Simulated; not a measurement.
```cif
data_lasb
_symmetry_space_group_name_H-M 'Fm-3m'
_symmetry_Int_Tables_number 225
_cell_length_a 6.4524
_cell_length_b 6.4524
_cell_length_c 6.4524
_cell_angle_alpha 90.000
_cell_angle_beta 90.000
_cell_angle_gamma 90.000
_cell_volume 268.64
loop_
_atom_site_label
_atom_site_type_symbol
_atom_site_symmetry_multiplicity
_atom_site_Wyckoff_symbol
_atom_site_fract_x
_atom_site_fract_y
_atom_site_fract_z
_atom_site_occupancy
La1 La 4 a 0.00000 0.00000 0.00000 1
Sb1 Sb 4 b 0.50000 0.00000 0.00000 1
_calc_subject 'LaSb (Fm-3m): relaxing the cell for a phonon run'
_calc_method 'DFT PBEsol, scalar-relativistic, plane waves, PAW; PAW set soft_1'
_calc_program 'unnamed code'
_calc_settings_of_one_run 'cutoff 420 eV, 12×12×12 k-mesh, Methfessel-Paxton occupations, smearing width 0.2 eV, PAW set soft 1'
_calc_cost '3 runs, 11 s in all on 4 threads of Intel Xeon Platinum 8488C (Sapphire Rapids), shared host (the runs of this entry)'
_calc_notes 'Spin-orbit coupling is left out, which can matter for the heavy elements here. The PAW files were made for PBE and serve the other functionals too.'
_calc_space_group_after_relaxation_within_0p01_a 'Fm-3m'
_calc_lattice_constant_a '6.452 Å'
_calc_lattice_constant_b '6.452 Å'
_calc_lattice_constant_c '6.452 Å'
_calc_volume_per_atom '33.6 Å³'
```

[Logs are printed without paths, hosts, clocks, repeated set-up lines and the standing remarks that a program may print on its own settings, such as how far it seeks lower states.]

[Hosts, paths, dates, database ids (printed as entryN), source tags and the programs' standing remarks are cut or masked in the printed files.]
